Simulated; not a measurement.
# The substitutional impurity Al_Zn in ZnO (P6_3mc) at charge −1, part 2 of 2

One charge state (−1) of a substitutional impurity in ZnO (P6_3mc), run in a cell of 72 host atoms with 1 Zn taken out and 1 Al put in.

Plane-wave PAW DFT, r2SCAN; relaxation and single points of a defect supercell at fixed charge in a uniform background.

So far: The structure; Relaxing the atoms, r2SCAN.

**3. Single point**

Level of this step: plane-wave PAW DFT, r2SCAN; single point of a charged defect supercell on the structure relaxed with r2SCAN; PAW set soft_1.

Defect states can disperse in a cell of this size, so the energy is taken again at a 2×2×2 shifted mesh, on the relaxed structure. This run also reports how far each state near the gap is spread.

The sampling is now a 2×2×2 shifted mesh.

Input file qm1.point/input.yaml:

```yaml
crystal:
  checkpoint: "../qm1.relax.run"
  host: checkpoint
total_charge: -1
basis:
  ecutwfc: 500
  xc_grid: 2
hamiltonian:
  xc: r2scan
  pseudopotentials: { kind: paw, paw: { folder: soft_1 } }
kpoints:
  mp_grid: { grid: [2, 2, 2], shift: [0.5, 0.5, 0.5] }
scf:
  occupations: { method: fermi_dirac, width: 0.01 }
  max_iter: 80
output:
  forces: true
  eigenvalues: true
  charged_corrections:
    epsilon: [5.3, 5.3, 5.34]
    static_epsilon: [10.07, 10.07, 10.93]
    defect_position: [0.444444, 0.555556, 0.500209]
  eigenstates: { localisation: true }
  populations: true
  band_densities: [{ bands: [v1, v1] }, { bands: [c1, c1] }]
  write_density: true
  write_potential: true
  volumetric_format: npy
  elf: true
checkpoint:
  read: "../qm1.relax.run"
  write: "../qm1.point.run"
  compress: false
  write_wavefunctions: false
  write_every: 100000
```

Started as:

```sh
$ dft run input.yaml --threads 4 --pin off --max-ram 15073MiB --backend cpu --events-out ev --progress --plain --runs-dir out
```

Numbers of over 12 decimals in the logs are rounded to 6 here.

Output:

```text
[...]
crystal.checkpoint: the structure is that of <dir>, a `relax` run, at its step 6: its result, under r2scan at a charge of -1 e; 72 atoms read, 0 with a starting moment; crystal.structure_sha256 for this input is
[...]
Crystal: 72 atoms, lattice volume = 850.248 Å³
Basis set: ecut = 500 eV, 21561 PW (Γ), exchange–correlation on 144×144×160 points (8 copies of the dense FFT grid, shifted against one another)
Bands: 392, of which v1, the nominal top of the filled ones, is band 320 counted from 1 (319 counted from 0)
Symmetry: 1 space group operations
[...]
k-points: 4 of 8 (time reversal used)
[...]
SCF iter   6: F=-137426.022649 eV  HF=-137426.022649 eV  |F-HF|=2.69e-8  |Δ(HF+E_count)|=   1.04e-6  Δρ=3.35e-6  dr2=9.07e-8  dr2_τ=7.43e-9  ethr=1.56e-11  ⟨swp⟩=8.0  Hψ=10682  notcnv=0
SCF 1 converged in 6 iterations: F = -137426.022649 eV  dr2 = 9.07e-8
[...]
SCF converged after 6 iterations
Free energy (F): -137426.022649 eV
[...]
Internal energy: -137426.022649 eV  (E = F + TS)
E sigma→0 (E₀):  -137426.022649 eV
Fermi energy:    9.804008 eV
[...]
--- Forces (eV/Å), atoms counted from 1 ---
  atom   1  Zn    -0.00932432     0.00279825     0.00551954
  atom   2  Zn     0.00632139    -0.00345550     0.00420915
  [... 6 atoms left out ...]
  atom   9  Zn    -0.00438857     0.00731539     0.00126486
  [... 1 atom left out ...]
  atom  11  O     -0.02456558    -0.01922805     0.00120842
  [... 1 atom left out ...]
  atom  13  Zn    -0.01200577     0.00143777     0.00854342
  [... 19 atoms left out ...]
  atom  33  Zn    -0.01421705     0.00719275     0.00110158
  [... 1 atom left out ...]
  atom  35  O     -0.01968406     0.01290559    -0.00827386
  [... 1 atom left out ...]
  atom  37  Zn    -0.00479434     0.00251818     0.00599465
  atom  38  Al     0.00820084     0.01088304    -0.00129254
  [... 1 atom left out ...]
  atom  40  O      0.01317643    -0.00780806    -0.00644051
  atom  41  Zn    -0.00805513    -0.00256611     0.00035136
  [... 1 atom left out ...]
  atom  43  O      0.00483971     0.00565810    -0.00820386
  [... 29 atoms left out ...]
  max |Σ_I F_I| component: 5.96e-3 eV/Å
[...]
F Makov-Payne    = n/a  (the rows are of the electrons' constant alone; dft place-levels tells what screens the charge)
[...]
--- Band table (eV) ---
[...]
[... further k-points left out ...]
--- Löwdin populations: 72 sites ---
  site symbol       q [e]
     0     Zn     10.5490
     1     Zn     10.5516
  [... 6 atoms left out ...]
     8     Zn     10.5464
  [... 1 atom left out ...]
    10      O      7.1508
  [... 1 atom left out ...]
    12     Zn     10.5440
  [... 19 atoms left out ...]
    32     Zn     10.5471
  [... 1 atom left out ...]
    34      O      7.1513
  [... 1 atom left out ...]
    36     Zn     10.5441
    37     Al      1.8765
  [... 1 atom left out ...]
    39      O      7.1540
    40     Zn     10.5466
  [... 1 atom left out ...]
    42      O      7.1509
  [... 29 atoms left out ...]
  spilling = 0.009216 (of n_electrons = 640.000000)
--- Band densities, each state counted as filled ---
  window                                       electrons  max residual (eV)  cut levels
  bands: [v1, v1]                               2.000000            8.9e-10           0
  bands: [c1, c1]                               2.000000             7.3e-5           0
```

It took 2.6 min on 4 threads of Arm Neoverse V2, shared host; peak memory 7.3 GiB.

In the SCF lines HF is the Harris–Foulkes energy and dr2 the Hartree energy of the density residual, in eV; the loop may stop once dr2 is under the threshold and the program's other checks hold. Hψ counts applications of the Hamiltonian.

Under r2SCAN at a 2×2×2 shifted mesh the largest force component on this structure is 0.02 eV/Å.

From eigenstates.tsv, first k-point; energies on the run's zero. The participation number counts the atoms that a state is spread over, of 72; bands count from 0.

```csv
spin,band,energy (eV),occupation,participation,largest share on,share
both,314,6.425,2.00,49.8,O47,0.04
both,315,6.440,2.00,46.0,O56,0.04
both,316,6.463,2.00,49.8,O39,0.05
both,317,6.578,2.00,54.5,O24,0.03
both,318,6.668,2.00,50.6,O55,0.04
both,319,9.422,2.00,71.0,O51,0.02
both,320,10.285,0.00,58.8,Zn14,0.03
both,321,10.325,0.00,59.3,Zn37,0.02
both,322,10.592,0.00,70.0,O55,0.02
both,323,11.207,0.00,56.6,O16,0.03
both,324,11.246,0.00,56.8,O39,0.03
```

Under r2SCAN at the first k-point of a 2×2×2 shifted mesh, the highest filled state is spread over 71 of 72 atoms, and the lowest empty one, 0.86 eV above it, is spread over 59 of 72 atoms.

Löwdin populations of the atoms near the centre, and their excess over far atoms of the same element, which can also hold differences between inequivalent host sites (the log counts sites from 0):

```csv
atom,distance from the centre (Å),electrons,excess
Al38,0.01,1.877,-
O11,1.79,7.151,-0.173
O35,1.79,7.151,-0.173
O43,1.79,7.151,-0.173
O40,1.80,7.154,-0.170
Zn33,3.20,10.547,-0.004
Zn37,3.21,10.544,-0.007
Zn9,3.21,10.546,-0.005
```

Smooth density of the highest filled band in the ac plane at fractional y = 0.556, through the centre, with atoms of Zn and O and Al within 0.45 Å of it.

Values in units of 1e-2 Å⁻³, 13 rows by 16 columns, each cell a mean:
```
0.1 0.2 0.2 0.1 0.1 0.1 0.2 0.2 0.1 0.1 0.1 0.1 0.2 0.2 0.1 0.1
0.1 0.2 0.2 0.1 0.1 0.1 0.2 0.3 0.2 0.1 0.1 0.2 0.2 0.2 0.1 0.1
0.2 0.1 0.1 0.2 0.3 0.3 0.2 0.1 0.2 0.3 0.3 0.1 0.1 0.1 0.3 0.3
0.1 1.4 1.2 0.1 0.3 0.1 0.6 1.2 0.2 0.2 0.2 0.4 1.8 0.5 0.2 0.2
0.1 1.0 0.9 0.1 0.2 0.1 0.7 1.4 0.2 0.2 0.1 0.3 1.4 0.4 0.1 0.2
0.2 0.1 0.2 0.2 0.2 0.2 0.1 0.1 0.2 0.2 0.2 0.2 0.1 0.2 0.2 0.2
0.2 0.3 0.3 0.2 0.1 0.1 0.1 0.1 0.1 0.1 0.1 0.2 0.4 0.2 0.1 0.1
0.1 0.3 0.3 0.1 0.1 0.1 0.2 0.2 0.1 0.1 0.1 0.2 0.3 0.3 0.1 0.1
0.2 0.2 0.2 0.2 0.2 0.2 0.2 0.2 0.2 0.2 0.2 0.2 0.2 0.2 0.2 0.2
0.1 0.4 0.4 0.2 0.3 0.2 0.3 0.5 0.1 0.3 0.3 0.2 0.6 0.2 0.2 0.3
0.1 1.9 1.7 0.1 0.2 0.1 1.1 2.3 0.3 0.2 0.1 0.5 2.6 0.7 0.1 0.2
0.1 0.2 0.2 0.2 0.2 0.2 0.1 0.2 0.1 0.2 0.2 0.1 0.2 0.1 0.2 0.2
0.2 0.3 0.3 0.2 0.2 0.2 0.2 0.4 0.2 0.2 0.2 0.2 0.4 0.2 0.2 0.2
```
Columns run along a (9.7 Å), rows up along c (10.4 Å). Atoms in or near the plane, at fractional coordinates: Zn at (0.11, 0.00), O at (0.11, 0.19), Zn at (0.11, 0.50), O at (0.11, 0.69), Zn at (0.44, 0.00), O at (0.44, 0.19), Al at (0.44, 0.50), O at (0.44, 0.67), Zn at (0.78, 0.00), O at (0.78, 0.19), Zn at (0.78, 0.50), O at (0.78, 0.69).

Smooth density of the lowest empty band in the ac plane at fractional y = 0.556, through the centre, with atoms of Zn and O and Al within 0.45 Å of it.

Ten steps, logarithmic in the rise over the least value, from '0' (0.02 × 1e-2 Å⁻³) to '9' (4.15 × 1e-2 Å⁻³), each cell a mean:
```
233433201233422100123422211
234443100244432100133332111
234443212344432100123332211
334444444444433222222222333
432234555433223333210012344
324532455411212333224421344
248972344248851232247872234
148982243169962222248983233
236751333147742222135751233
332223333212322111111112333
443344433321111111221223334
445634322220001101223523333
344533101221112100123433222
345553101233222100134443211
345554211233221000134443222
444444433332211111222333333
432234554321111222211012344
324532454314432232114531344
248972343158852232147973244
148982233169962222258973233
226751343136642222136641233
333233444321112222111112333
443345444442223222221123333
334634433434522211223423222
```
Columns run along a (9.7 Å), rows up along c (10.4 Å). Atoms in or near the plane, at fractional coordinates: Zn at (0.11, 0.00), O at (0.11, 0.19), Zn at (0.11, 0.50), O at (0.11, 0.69), Zn at (0.44, 0.00), O at (0.44, 0.19), Al at (0.44, 0.50), O at (0.44, 0.67), Zn at (0.78, 0.00), O at (0.78, 0.19), Zn at (0.78, 0.50), O at (0.78, 0.69).

Electrostatic potential energy in the ac plane at fractional y = 0.556, through the centre, with atoms of Zn and O and Al within 0.45 Å of it. With pseudopotentials it is smooth inside the atoms' cores, unlike the true potential.

Values in eV, 13 rows by 16 columns, each cell a mean:
```
  1 -30 -28   3  10   7 -21 -33  -6  10   9 -10 -34 -17   8  10
 11   9   9  11  11  11   9   8  10  11  11  10   8  10  11  11
  9  11  11   9   5   8  10  11   9   6   7  10  10  10   7   5
  6 -21 -17   6   3   7  -5 -14   4   4   5  -2 -25  -6   6   3
  9 -14 -12   9  10   9 -13 -27   2  10  10   2 -18  -2  10  10
  4 -18 -15   6  10   7  -2  -3   1   9  10  -2 -21  -8   9  11
 -7 -45 -42  -2   9   3  -1   7  -4   8   8 -22 -48 -32   6  10
  8  -6  -4   8  10   8   1  -2   4   9  10   4  -8   1  10  11
 10  11  11  10   9  10  10  10  10   9   9  10  11  11  10   9
  8  -1   0   7   1   6   3  -3   7   2   4   6  -4   5   5   2
  6 -28 -25   7   8   8 -17 -32   0   8   8  -5 -33 -11   9   8
 10  -1   1  10  11  10   3  -3   8  11  11   7  -4   5  11  11
 -4 -41 -38   0  10   5 -31 -43 -13  10   9 -18 -44 -27   7  10
```
Columns run along a (9.7 Å; values clipped at the 3rd and 97th percentile), rows up along c (10.4 Å). Atoms in or near the plane, at fractional coordinates: Zn at (0.11, 0.00), O at (0.11, 0.19), Zn at (0.11, 0.50), O at (0.11, 0.69), Zn at (0.44, 0.00), O at (0.44, 0.19), Al at (0.44, 0.50), O at (0.44, 0.67), Zn at (0.78, 0.00), O at (0.78, 0.19), Zn at (0.78, 0.50), O at (0.78, 0.69).

From the caveats of place-levels on the r2SCAN run of this state at a 2×2×2 shifted mesh, each cut to its opening words:

- charge −1: it parts from the run at its places by a charge that spreads by about 3.9 Å along one vector (1.5 Å or more is wide), by its potential at epsilon [5.3, 5.3, [...]
- charge −1: a band-filling correction moves a carrier to the host's band edge, which changes its energy by -1.896 eV
- charge −1: its alignment with the host at atomic sites is doubtful: the mean over the far sites moves by -0.0800 eV from their farther parts to their nearer, more than [...]

**4. Outcome**

| Item | Value |
| --- | --- |
| charge | −1 |
| total moment | none, the run has no spin polarisation |
| energy gained in the first finished relaxation of this state as set up | 2.51 eV, from the randomly displaced start |
| largest displacement from the ideal sites | 0.18 Å |
| neighbours of Al38 | O 1.79, O 1.79, O 1.79, O 1.79, Zn 3.20, Zn 3.20, Zn 3.20, Zn 3.21, Zn 3.21, Zn 3.21, O 3.23, Zn 3.24, Zn 3.24, Zn 3.24 Å |
| move of Al38 off its site | 0.01 Å |
| highest filled state at the first k-point | spread over 71 of 72 atoms |
| lowest empty state at the first k-point | 0.86 eV above it, spread over 59 of 72 atoms |

What this shows: At charge −1 the cell relaxes by 2.51 eV from its start (a figure that depends in part on that start) in its first finished relaxation; after the last one (r2SCAN) atoms stand up to 0.18 Å from the ideal sites; at the first k-point the highest filled state is spread over 71 of 72 atoms and the lowest empty one lies 0.86 eV above it. place-levels (r2SCAN) holds charge −1 at 0 μB (lowest) and 2 μB (1.07 eV over the lowest), and puts (0/−1) at 1.26 eV (with band filling) above the valence top, with a gap of 1.23 eV. The energy fell by 2.514 eV from the randomly displaced start; against the sites as typed, O11 ends farthest off, by 0.18 Å, once the mean shift is taken out. Against a neutral run at the same places, place-levels reads the difference in charge as wide (3.93 Å where it is widest against the cell, wide from 1.46 Å); the carrier so read can be that of either run. Under r2SCAN at a 2×2×2 shifted mesh, the place-levels run that reads this state adds a band-filling term of -1.90 eV, which it does where it finds carriers beyond a band edge of the host. Limits: r2SCAN makes the gap too small and tends to spread out bound carriers.

[Logs are printed without paths, hosts, clocks, repeated set-up lines and the standing remarks that a program may print on its own settings, such as how far it seeks lower states.]

[Hosts, paths, dates, database ids (printed as entryN), source tags and the programs' standing remarks are cut or masked in the printed files.]

[A defect's name tells the site on which it was built; relaxed atoms can leave that site.]

[For some hosts the program warned that the k-mesh of the response run may be too coarse for force constants and the static dielectric constant; such warnings are not shown here.]
